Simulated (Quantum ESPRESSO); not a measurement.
# How SO2 (Aea2) screens a charge (Quantum ESPRESSO)

Aim: the relaxed cell of SO2 (Aea2) and its electronic and static dielectric tensors, which screen a charged defect from its periodic copies.

Main program and level: Quantum ESPRESSO 7.5; Quantum ESPRESSO plane-wave DFT, PBEsol, GBRV 1.5 PBEsol potentials.

## 1. The structure

Symmetry: Aea2, No. 41, orthorhombic system. The conventional cell has a = 5.903 Å, b = 5.798 Å, c = 6.101 Å, α = 90.00°, β = 90.00°, γ = 90.00°. Nearest to S lie 2 O at 1.44 Å. Nearest to O lie 1 S at 1.44 Å. Farther neighbours and most contacts between anions are not listed.

## 2. Relaxing cell and atoms

Linear response needs a structure at rest, so cell and atoms are relaxed first, and a last SCF run takes the basis of the final cell.

The input, pw.in:

```
&CONTROL
  calculation = 'vc-relax'
  prefix = 'pwscf'
  outdir = './tmp'
  pseudo_dir = './pseudo'
  tprnfor = .true.
  tstress = .true.
  disk_io = 'low'
  nstep = 70
  forc_conv_thr = 0.00019
  etot_conv_thr = 0.0001
/
&SYSTEM
  ibrav = 0
  nat = 6
  ntyp = 2
  ecutwfc = 40
  ecutrho = 324
  nbnd = 22
  occupations = 'fixed'
/
&ELECTRONS
  conv_thr = 6d-09
  electron_maxstep = 100
  mixing_beta = 0.5
/
&IONS
  ion_dynamics = 'bfgs'
/
&CELL
  press_conv_thr = 0.3
/
ATOMIC_SPECIES
S     32.0600 s_pbesol_v1.4.uspp.F.UPF
O     15.9990 o_pbesol_v1.2.uspp.F.UPF
CELL_PARAMETERS angstrom
   5.9034922000    0.0000000000    0.0000000000
   0.0000000000    2.8989815000    3.0506884000
   0.0000000000   -2.8989815000    3.0506884000
ATOMIC_POSITIONS crystal
S      0.5000000000    0.4961303700    0.4961303700
S      0.0000000000    0.9961303700    0.9961303700
O      0.3579850400    0.7735672200    0.4663024100
O      0.6420149600    0.4663024100    0.7735672200
O      0.8579850400    0.9663024100    0.2735672200
O      0.1420149600    0.2735672200    0.9663024100
K_POINTS automatic
5 6 6 0 0 0
```

Command:

```sh
OMP_NUM_THREADS=1 mpirun -n 4 pw.x -nk 4 -in pw.in > pw.out
```

The log of the run:

```text
[shortened: banners, details of potentials and solvers, and blank lines are left out]
     Message from routine setup:
     using ibrav=0 with symmetry is DISCOURAGED, use correct ibrav instead
     K-points division:     npool     =       4
     G-vector sticks info
     bravais-lattice index     =            0
     lattice parameter (alat)  =      11.1560  a.u.
     unit-cell volume          =     704.6588 (a.u.)^3
     number of atoms/cell      =            6
     number of atomic types    =            2
     number of electrons       =        36.00
     number of Kohn-Sham states=           22
     kinetic-energy cutoff     =      40.0000  Ry
     charge density cutoff     =     324.0000  Ry
     scf convergence threshold =      6.0E-09
     mixing beta               =       0.5000
     number of iterations used =            8  plain     mixing
     energy convergence thresh.=      1.0E-04
     force convergence thresh. =      1.9E-04
     press convergence thresh. =      3.0E-01
     Exchange-correlation= SLA  PW   PSX  PSC
                           (   1   4  10   8   0   0   0)
     nstep                     =           70
     crystal axes: (cart. coord. in units of alat)
               a(1) = (   1.000000   0.000000   0.000000 )
               a(2) = (   0.000000   0.491062   0.516760 )
               a(3) = (   0.000000  -0.491062   0.516760 )
     PseudoPot. # 1 for S  read from file:
     s_pbesol_v1.4.uspp.F.UPF
     Pseudo is Ultrasoft + core correction, Zval =  6.0
[...]
PseudoPot. # 2 for O  read from file:
     o_pbesol_v1.2.uspp.F.UPF
     Pseudo is Ultrasoft + core correction, Zval =  6.0
[...]
atomic species   valence    mass     pseudopotential
     S                 6.00    32.06000     S ( 1.00)
     O                 6.00    15.99900     O ( 1.00)
      4 Sym. Ops. (no inversion) found ( 2 have fractional translation)
     site n.     atom                  positions (alat units)
         1        S      tau(   1) = (   0.5000000   0.0000000   0.5127606  )
         2        S      tau(   2) = (   0.0000000   0.0000000   1.0295206  )
[...]
number of k points=    39
                       cart. coord. in units 2pi/alat
        k(    1) = (   0.0000000   0.0000000   0.0000000), wk =   0.0111111
        k(    2) = (   0.0000000  -0.1697002   0.1612612), wk =   0.0444444
[...]
Dense  grid:    69361 G-vectors     FFT dimensions: (  64,  48,  48)
     Smooth grid:    24029 G-vectors     FFT dimensions: (  48,  36,  36)
     starting charge      35.9999, renormalised to      36.0000
     Self-consistent Calculation
     iteration #  1     ecut=    40.00 Ry     beta= 0.50
     total energy              =    -176.18566034 Ry
     estimated scf accuracy    <       1.53728218 Ry
     iteration #  2     ecut=    40.00 Ry     beta= 0.50
[...]
c_bands:  1 eigenvalues not converged
[...]
[... 86 further cycles ...]
[...]
total energy              =    -176.81072754 Ry
     estimated scf accuracy    <          4.0E-10 Ry
     iteration # 12     ecut=    40.00 Ry     beta= 0.50
     End of self-consistent calculation
          k = 0.0000 0.0000 0.0000 (  3151 PWs)   bands (ev):
   -21.3069 -21.0998 -18.7174 -18.6535  -8.4534  -7.9157  -5.2629  -5.0559
    -4.6756  -4.5203  -4.3809  -4.1775  -2.3858  -1.5805  -1.3204  -1.1320
[...]
k =-0.0000-0.1674 0.1579 (  3161 PWs)   bands (ev):
   -21.2866 -21.1066 -18.7158 -18.6612  -8.4847  -8.0368  -5.2150  -5.0445
    -4.7469  -4.6610  -4.2738  -4.1117  -2.2719  -1.6135  -1.3284  -1.2301
[...]
[... the bands of further k-points are left out ...]
     highest occupied, lowest unoccupied level (ev):     0.0172    2.6626
!    total energy              =    -176.81072754 Ry
     estimated scf accuracy    <          1.5E-12 Ry
     The total energy is the sum of the following terms:
     one-electron contribution =     -95.96893035 Ry
     hartree contribution      =      62.53268037 Ry
     xc contribution           =     -45.27769903 Ry
     ewald contribution        =     -98.09677853 Ry
     convergence has been achieved in  12 iterations
     Forces acting on atoms (cartesian axes, Ry/au):
     atom    1 type  1   force =    -0.00000000   -0.00000000    0.00008554
     atom    2 type  1   force =    -0.00000000   -0.00000000    0.00008554
[...]
Total force =     0.000240     Total SCF correction =     0.000002
          total   stress  (Ry/bohr**3)                   (kbar)     P=        0.82
   0.00000545   0.00000000   0.00000000            0.80        0.00        0.00
   0.00000000   0.00000298   0.00000000            0.00        0.44        0.00
[...]
JOB DONE.
```

It took 2.8 min on 4 MPI ranks of Arm Neoverse V2, shared host; peak memory 0.63 GiB; 11 min of CPU time.

The volume goes from 104.42 to 110.21 Å³, a change of 5.5 %.

## 3. Response to a field and to displacements

After an SCF run on the relaxed cell, ph.x solves the response to a uniform field (electronic tensor, Born charges) and to each displacement at the zone centre; dynmat.x imposes the sum rule and adds the polar modes' share, which gives the static tensor.

The input, pw.in:

```
&CONTROL
  calculation = 'scf'
  prefix = 'pwscf'
  outdir = './tmp'
  pseudo_dir = './pseudo'
  tprnfor = .true.
  disk_io = 'low'
/
&SYSTEM
  ibrav = 0
  nat = 6
  ntyp = 2
  ecutwfc = 40
  ecutrho = 324
  nbnd = 22
  occupations = 'fixed'
/
&ELECTRONS
  conv_thr = 6d-09
  electron_maxstep = 100
  mixing_beta = 0.5
/
ATOMIC_SPECIES
S     32.0600 s_pbesol_v1.4.uspp.F.UPF
O     15.9990 o_pbesol_v1.2.uspp.F.UPF
CELL_PARAMETERS angstrom
   6.0193673844    0.0000000000    0.0000000000
   0.0000000000    2.9388830229    3.1149092254
   0.0000000000   -2.9388830229    3.1149092254
ATOMIC_POSITIONS crystal
S      0.5000000000    0.4972479937    0.4972479937
S      0.0000000000    0.9972479937    0.9972479937
O      0.3588844882    0.7724716363    0.4662803700
O      0.6411155118    0.4662803700    0.7724716363
O      0.8588844882    0.9662803700    0.2724716363
O      0.1411155118    0.2724716363    0.9662803700
K_POINTS automatic
4 6 6 0 0 0
```

The input, ph.in:

```
dielectric tensors
&INPUTPH
  prefix = 'pwscf'
  outdir = './tmp'
  tr2_ph = 1d-15
  epsil = .true.
  trans = .true.
  fildyn = 'dyn'
  alpha_mix(1) = 0.5
/
0.0 0.0 0.0
```

The input, dynmat.in:

```
&INPUT
  fildyn = 'dyn'
  asr = 'crystal'
  lperm = .true.
/
```

Command:

```sh
OMP_NUM_THREADS=1 mpirun -n 4 pw.x -nk 4 -in pw.in > pw.out
OMP_NUM_THREADS=1 mpirun -n 4 ph.x -nk 4 -in ph.in > ph.out
OMP_NUM_THREADS=1 dynmat.x -in dynmat.in > dynmat.out
```

The log of the run:

```text
[shortened: banners, details of potentials and solvers, and blank lines are left out]
[banner, memory and clock lines left out]
     ./tmp/pwscf.save/
     IMPORTANT: XC functional enforced from input :
     Exchange-correlation= PBESOL
                           (   1   4  10   8   0   0   0)
     Any further DFT definition will be discarded
     Please, verify this is what you really want
     G-vector sticks info
     Number and degeneracy of irreps per q-point
       N         xq(1)         xq(2)         xq(3)   N irreps
       1   0.000000000   0.000000000   0.000000000      18
     No degeneracy
     Calculation of q =    0.0000000   0.0000000   0.0000000
     dielectric tensors
     bravais-lattice index     =            0
     lattice parameter (alat)  =      11.3750  a.u.
     unit-cell volume          =     743.7126 (a.u.)^3
     number of atoms/cell      =            6
     number of atomic types    =            2
     kinetic-energy cut-off    =      40.0000  Ry
     charge density cut-off    =     324.0000  Ry
     convergence threshold     =      1.0E-15
     beta                      =       0.5000
     number of iterations used =            4
     Exchange-correlation= PBESOL
                           (   1   4  10   8   0   0   0)
     crystal axes: (cart. coord. in units of alat)
               a(1) = (  1.0000  0.0000  0.0000 )
               a(2) = (  0.0000  0.4882  0.5175 )
               a(3) = (  0.0000 -0.4882  0.5175 )
     Atoms inside the unit cell:
     site n.  atom      mass           positions (alat units)
        1  S      32.0600   tau(    1) = (    0.50000   -0.00000    0.51463  )
        2  S      32.0600   tau(    2) = (    0.00000    0.00000    1.03211  )
        3  O      15.9990   tau(    3) = (    0.35888    0.14949    0.64103  )
        4  O      15.9990   tau(    4) = (    0.64112   -0.14949    0.64103  )
        5  O      15.9990   tau(    5) = (    0.85888    0.33874    0.64103  )
        6  O      15.9990   tau(    6) = (    0.14112   -0.33874    0.64103  )
     Computing dynamical matrix for
                    q = (   0.0000000   0.0000000   0.0000000 )
      5 Sym.Ops. (with q -> -q+G )
     G cutoff = 1061.9027  (  73235 G-vectors)     FFT grid: ( 72, 48, 48)
     G cutoff =  524.3964  (  25441 G-vectors)  smooth grid: ( 48, 36, 36)
     number of k points=    39
                       cart. coord. in units 2pi/alat
        k(    1) = (   0.0000000   0.0000000   0.0000000), wk =   0.0138889
[... left out ...]
     PseudoPot. # 1 for S  read from file:
     s_pbesol_v1.4.uspp.F.UPF
     Pseudo is Ultrasoft + core correction, Zval =  6.0
[...]
PseudoPot. # 2 for O  read from file:
     o_pbesol_v1.2.uspp.F.UPF
     Pseudo is Ultrasoft + core correction, Zval =  6.0
[...]
Mode symmetry, C_2v (mm2)  point group:
     Electric field:
     Dielectric constant
     Born effective charges as d Force / d E
     Atomic displacements:
     There are   18 irreducible representations
     Representation     1      1 modes -  To be done
     Representation     2      1 modes -  To be done
     Representation     3      1 modes -  To be done
[... left out ...]
      E*z (        0.09189       -0.11690       -0.72471 )
           atom    4  O     Mean Z*:       -0.86620
      E*x (       -0.92781        0.52407       -0.42702 )
      E*y (        0.49557       -0.94608        0.45137 )
      E*z (       -0.09189        0.11690       -0.72471 )
           atom    5  O     Mean Z*:       -0.86620
      E*x (       -0.92781       -0.52407        0.42702 )
      E*y (       -0.49557       -0.94608        0.45137 )
      E*z (        0.09189        0.11690       -0.72471 )
           atom    6  O     Mean Z*:       -0.86620
      E*x (       -0.92781       -0.52407       -0.42702 )
      E*y (       -0.49557       -0.94608       -0.45137 )
      E*z (       -0.09189       -0.11690       -0.72471 )
     Representation #   1 mode #   1
     Self-consistent Calculation
[... left out ...]
     Self-consistent Calculation
[... left out ...]
     Self-consistent Calculation
[... left out ...]
     Self-consistent Calculation
[... left out ...]
     Self-consistent Calculation
[... left out ...]
          Dielectric constant in cartesian axis
          (       2.438922575       0.000000000       0.000000000 )
          (       0.000000000       2.534798943       0.000000000 )
          (       0.000000000       0.000000000       2.285010192 )
[... left out ...]
     freq (    1) =       0.329336 [THz] =      10.985471 [cm-1]
     freq (    2) =       0.346321 [THz] =      11.552022 [cm-1]
     freq (    3) =       0.394761 [THz] =      13.167825 [cm-1]
     freq (    4) =       1.477983 [THz] =      49.300200 [cm-1]
     freq (    5) =       1.635943 [THz] =      54.569198 [cm-1]
     freq (    6) =       2.109174 [THz] =      70.354462 [cm-1]
     freq (    7) =       2.318151 [THz] =      77.325179 [cm-1]
     freq (    8) =       2.418330 [THz] =      80.666805 [cm-1]
     freq (    9) =       3.093159 [THz] =     103.176665 [cm-1]
     freq (   10) =       4.133646 [THz] =     137.883576 [cm-1]
     freq (   11) =       4.279080 [THz] =     142.734755 [cm-1]
     freq (   12) =       4.438683 [THz] =     148.058524 [cm-1]
     freq (   13) =      15.002944 [THz] =     500.444354 [cm-1]
     freq (   14) =      15.012277 [THz] =     500.755656 [cm-1]
     freq (   15) =      33.493113 [THz] =    1117.209978 [cm-1]
     freq (   16) =      33.710371 [THz] =    1124.456939 [cm-1]
     freq (   17) =      38.071198 [THz] =    1269.918478 [cm-1]
     freq (   18) =      38.608449 [THz] =    1287.839247 [cm-1]
[... left out ...]
     freq (   1-   1) =         11.0  [cm-1]   --> A_1  D_1  S_1   I+R
     freq (   2-   2) =         11.6  [cm-1]   --> B_2  D_4  S_4   I+R
     freq (   3-   3) =         13.2  [cm-1]   --> B_1  D_3  S_3   I+R
     freq (   4-   4) =         49.3  [cm-1]   --> B_2  D_4  S_4   I+R
     freq (   5-   5) =         54.6  [cm-1]   --> B_1  D_3  S_3   I+R
     freq (   6-   6) =         70.4  [cm-1]   --> A_2  D_2  S_2   R
     freq (   7-   7) =         77.3  [cm-1]   --> A_1  D_1  S_1   I+R
     freq (   8-   8) =         80.7  [cm-1]   --> B_1  D_3  S_3   I+R
     freq (   9-   9) =        103.2  [cm-1]   --> B_2  D_4  S_4   I+R
     freq (  10-  10) =        137.9  [cm-1]   --> B_1  D_3  S_3   I+R
     freq (  11-  11) =        142.7  [cm-1]   --> B_2  D_4  S_4   I+R
     freq (  12-  12) =        148.1  [cm-1]   --> A_2  D_2  S_2   R
     freq (  13-  13) =        500.4  [cm-1]   --> A_1  D_1  S_1   I+R
     freq (  14-  14) =        500.8  [cm-1]   --> A_2  D_2  S_2   R
     freq (  15-  15) =       1117.2  [cm-1]   --> A_1  D_1  S_1   I+R
     freq (  16-  16) =       1124.5  [cm-1]   --> A_2  D_2  S_2   R
     freq (  17-  17) =       1269.9  [cm-1]   --> B_2  D_4  S_4   I+R
     freq (  18-  18) =       1287.8  [cm-1]   --> B_1  D_3  S_3   I+R
```

Run time: 16 min. Hardware: 4 MPI ranks; peak memory 0.56 GiB; 63 min of CPU time.

dynmat.x ends with

```
# mode   [cm-1]    [THz]      IR
    1     -0.00   -0.0000    0.0000
    2      0.00    0.0000    0.0000
    3      0.00    0.0000    0.0000
    4     49.18    1.4744    0.7709
    5     54.24    1.6262    0.7555
    6     70.35    2.1092    0.0000
    7     77.33    2.3181    0.0008
    8     80.67    2.4183    0.1493
    9    103.15    3.0923    0.0300
   10    137.77    4.1303    0.8642
   11    142.51    4.2725    1.0789
   12    148.06    4.4387    0.0000
   13    500.40   15.0015    2.5290
   14    500.76   15.0123    0.0000
   15   1117.20   33.4927    3.6507
   16   1124.46   33.7104    0.0000
   17   1269.90   38.0707   11.4428
   18   1287.82   38.6080   11.7007

Electronic dielectric permittivity tensor (relative, adimensional)
         2.438923    0.000000    0.000000
         0.000000    2.534799    0.000000
         0.000000    0.000000    2.285010

 ... with zone-center polar mode contributions
         9.827416   -0.000000    0.000000
        -0.000000    8.965290    0.000000
         0.000000    0.000000    2.539592
```

Electronic dielectric tensor:

```
2.44 0.00 0.00
0.00 2.53 0.00
0.00 0.00 2.29
```

Static dielectric tensor:

```
9.83 0.00 0.00
0.00 8.97 0.00
0.00 0.00 2.54
```

Optical modes at the zone centre without the long-range field (cm⁻¹): 49, 54, 70, 77, 81, 103, 138, 143, 148, 500, 501, 1117, 1124, 1270, 1288.

## 4. What came out

* electronic dielectric constant, mean: 2.42
* static dielectric constant, mean: 7.11
* lowest optical mode: 49 cm⁻¹
* highest optical mode without the long-range field: 1288 cm⁻¹

In words: The electrons alone screen by 2.42 on average and the ions raise this to 7.11, so the ions give 66 % of the static constant. The static tensor is anisotropic, from 2.54 to 9.83. All optical modes are real, so the cell is stable against zone-centre distortions; other wavevectors weren't tested. A semilocal functional tends to give too large an electronic constant, the mesh wasn't converged for it, and all is harmonic and at 0 K.

[Logs are printed without paths, hosts, clocks, repeated set-up lines and the standing remarks that a program may print on its own settings, such as how far it seeks lower states.]

[Hosts, paths, dates, database ids (printed as entryN), source tags and the programs' standing remarks are cut or masked in the printed files.]
